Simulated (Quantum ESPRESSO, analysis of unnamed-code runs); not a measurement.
# Deuterium shift of the local vibrational line of positively charged interstitial hydrogen in MgB₂C₂

## What is wanted

Hydrogen can enter a material during growth or processing without showing itself in diffraction. An infrared line that moves when deuterium replaces hydrogen identifies it. For interstitial hydrogen of charge +1 in the orthorhombic Pnnm structure of MgB₂C₂, the group needs the position of the deuterium line. It also needs the stiffness of the bond behind the line and the mass that recoils against the hydrogen, since these tell what the hydrogen is attached to.

## Two masses on one spring

Isotopes share the same electrons, so in the Born–Oppenheimer approximation the force constants stay fixed and only the mass changes. The model then makes two simplifications. The restoring force is harmonic, and everything that moves against the hydrogen is lumped into one free body of mass $\chi M$, where $M$ is the mass of one carbon neighbour. For a hydrogen isotope of mass $m$ and a spring $k$,

$$\omega^2 = k\left(\frac{1}{m}+\frac{1}{\chi M}\right).$$

The centre of mass is at rest, so the displacements are in inverse ratio to the masses. The light atom's share of the squared mass-weighted amplitude is therefore

$$p=\frac{\chi M}{m+\chi M},\qquad\text{hence}\qquad \chi M=\frac{p\,m}{1-p}.$$

With $k$ and $\chi M$ held fixed, the line of the second isotope follows:

$$\tilde\nu_2=\tilde\nu_1\sqrt{\frac{1/m_2+1/\chi M}{1/m_1+1/\chi M}}.$$

Two limits frame the result: $\chi\to\infty$ is a rigid cage, and $\chi=1$ is a free C–H molecule.

| quantity | symbol | value | unit | origin |
| --- | --- | --- | --- | --- |
| local mode | $\tilde\nu_1$ | 2573.7 | cm⁻¹ | computed [1] |
| highest mode carried mainly by host atoms among the displaced ones | $\tilde\nu_h$ | 1009 | cm⁻¹ | computed [1] |
| share of the squared mass-weighted amplitude on the H atom | $p$ | 0.928 | – | computed [1] |
| its mass in the calculation | $m_1$ | 1.0080 | u | tabulated atomic mass |
| mass of the new isotope | $m_2$ | 2.0141 | u | tabulated isotope mass |
| mass of a nearest neighbour, C (1 within 12 % of the shortest distance) | $M$ | 12.01 | u | tabulated atomic mass |
| shortest distance to a neighbour | $d$ | 1.150 | Å | computed [2] |

[1] Computed: Quantum ESPRESSO 7.5, plane-wave DFT, PBEsol, GBRV 1.5 PBEsol potentials; harmonic modes of the atoms near the defect from central differences of forces, the other atoms held.

[2] Computed: Quantum ESPRESSO 7.5, plane-wave DFT, PBEsol, GBRV 1.5 PBEsol potentials; relaxation of all atoms of a defect supercell at fixed charge in a uniform background.

Constants: $u$ = 1.6605×10⁻²⁷ kg; $c$ = 2.9979×10⁸ m/s.

## Working

**Recoiling mass.** The computed share gives

$$\chi M=\frac{0.928\times1.0080\ \mathrm{u}}{1-0.928}=13.0\ \mathrm{u},\qquad \chi=\frac{13.0}{12.01}=1.08.$$

The hydrogen vibrates against essentially one carbon atom, in keeping with the single carbon found near the shortest distance. The small excess over one is what would be expected if other atoms of the void supply a minor part of the restoring force on the hydrogen.

**Force constant.** The reduced mass is

$$\mu=\frac{1.0080\times13.0}{1.0080+13.0}\ \mathrm{u}=0.9355\ \mathrm{u}.$$

The factor 100 below converts cm⁻¹ to m⁻¹:

$$k=\mu\,(2\pi c\,\tilde\nu_1)^2=0.9355\times1.6605\times10^{-27}\ \mathrm{kg}\times\left(2\pi\times2.9979\times10^{8}\times100\times2573.7\ \mathrm{s^{-1}}\right)^2=365\ \mathrm{N/m}.$$

An ordinary C–H bond in a hydrocarbon has roughly 500 N/m and a length of roughly 1.1 Å. The bond here is a true C–H bond, but a softened and slightly stretched one.

**Deuterium line.** With the recoiling mass taken from the share,

$$\tilde\nu_2=2573.7\sqrt{\frac{1/2.0141+1/13.0}{1/1.0080+1/13.0}}\ \mathrm{cm^{-1}}=1885.0\ \mathrm{cm^{-1}}.$$

The rigid cage gives

$$\tilde\nu_2^{(0)}=2573.7\sqrt{\frac{1.0080}{2.0141}}\ \mathrm{cm^{-1}}=1820.7\ \mathrm{cm^{-1}},$$

and the free molecule gives

$$\tilde\nu_2^{(1)}=2573.7\sqrt{\frac{1.0080\,(2.0141+12.01)}{2.0141\,(1.0080+12.01)}}\ \mathrm{cm^{-1}}=1889.8\ \mathrm{cm^{-1}}.$$

## Check against the full set of force constants

The reference inserts the deuterium mass into the computed dynamical matrix of the atoms near the defect. It uses the same force constants as the estimates, so the comparison tests only the treatment of the masses.

| quantity | model | reference value | unit | model less reference |
| --- | --- | --- | --- | --- |
| counter-mass from the share against the dynamical matrix with the new mass | 1885.0 | 1887.2 (a) | cm⁻¹ | −2.2 |
| rigid cage against the dynamical matrix with the new mass | 1820.7 | 1887.2 (a) | cm⁻¹ | −66 |
| free diatomic against the dynamical matrix with the new mass | 1889.8 | 1887.2 (a) | cm⁻¹ | +2.6 |

(a) Full calculation, as in [1].

The rigid cage fails because it denies the carbon its recoil. The estimate from the share does well for a reason that can be shown. For any harmonic system with displacements $x_i$ and force constants $\Phi_{ij}$,

$$\omega^2=\frac{\sum_{ij}x_i\Phi_{ij}x_j}{\sum_i m_i x_i^2}$$

is stationary with respect to the $x_i$. A small change of the hydrogen mass therefore acts only through the denominator, and

$$\frac{d\ln\omega}{d\ln m}=-\frac{p}{2}.$$

The two-mass formula has this same slope at $m_1$. The share thus already contains the first-order isotope shift, and only the change of $p$ on the way to deuterium is left to the model.

That change accounts for the remaining 2.2 cm⁻¹; the rounding of $p$ moves the line by less than 1 cm⁻¹. Since the reference lies higher, the hydrogen's share must fall faster with mass than the model allows. The full calculation shows that the carbon is not free but held by its own bonds: modes carried mainly by it lie at several hundred cm⁻¹. If these act as a spring $K$, its equation of motion gives

$$\frac{x_\mathrm{C}}{x_\mathrm{H}}=-\frac{k}{M\omega^2-k-K}.$$

As $\omega$ drops, $K$ weighs more and the carbon takes a larger part of the motion, which has the right sign.

The free molecule comes almost as close, partly by cancellation. Its slope is too shallow, which puts its line 4.8 cm⁻¹ above the estimate from the share, and the neglected hold on the carbon offsets about half of that.

## Answer and its doubt

The number to use is the reference value, 1887.2 cm⁻¹ for deuterium against 2573.7 cm⁻¹ for hydrogen, a ratio of 1.364. The line belongs to a C–H bond with a force constant of 365 N/m, and the recoiling mass of 13.0 u is essentially that of one carbon atom. Both lines lie well above the highest host-like mode of the displaced atoms, at 1009 cm⁻¹.

The mass model is good to a few cm⁻¹, but the absolute positions are not. PBEsol tends to make such stretching modes a few per cent too soft, which would put the true harmonic deuterium line some tens of cm⁻¹ higher. Anharmonicity acts the other way: for a C–H stretch it typically lowers the hydrogen line by 100 cm⁻¹ or somewhat more.

The anharmonic shift is smaller for deuterium. In a fixed potential the mean square displacement goes as $(k\mu)^{-1/2}$. The quartic term shifts the line in proportion to the square of this. The cubic term, in second order, contributes its cube divided by $\omega\propto(k/\mu)^{1/2}$. Both shifts therefore vary as $1/\mu$, and deuterium has about half the shift of hydrogen.

In practice, the deuterium line should be sought within about 100 cm⁻¹ of the computed position. Once a hydrogen line has been measured, dividing it by 1.364 gives a better prediction, and the deuterium line should then appear roughly 20 cm⁻¹ or a little more above the quotient. Spectra of two samples treated alike, one with hydrogen and one with deuterium, would settle the assignment.

## Next calculation

The next step is to compute the energy along the C–H stretch well beyond the harmonic range and solve for the vibrational levels of both isotopes. This would lower both lines, hydrogen's more than deuterium's, and so reduce their ratio.

Wall times in the study that this comes from, which may hold more runs than are used here (Quantum ESPRESSO's pw.x, PBEsol, cutoff 612.3 eV), all on 4 MPI ranks of Arm Neoverse V2, shared host:

| run | formula | atoms | charge | k-mesh | runs | wall time |
| --- | --- | --- | --- | --- | --- | --- |
| cell relaxation | MgB2C2 | 10 | 0 | 5×3×7 | 1 | 70 s |
| relaxation of atoms | Mg16B32HC32 | 81 | +1 | – | 1 | 16 min |
| SCF | Mg16B32HC32 | 81 | +1 | – | 24 | 27 to 32 s each |

[Starting structures of one or more of these runs were taken from the Materials Project.]
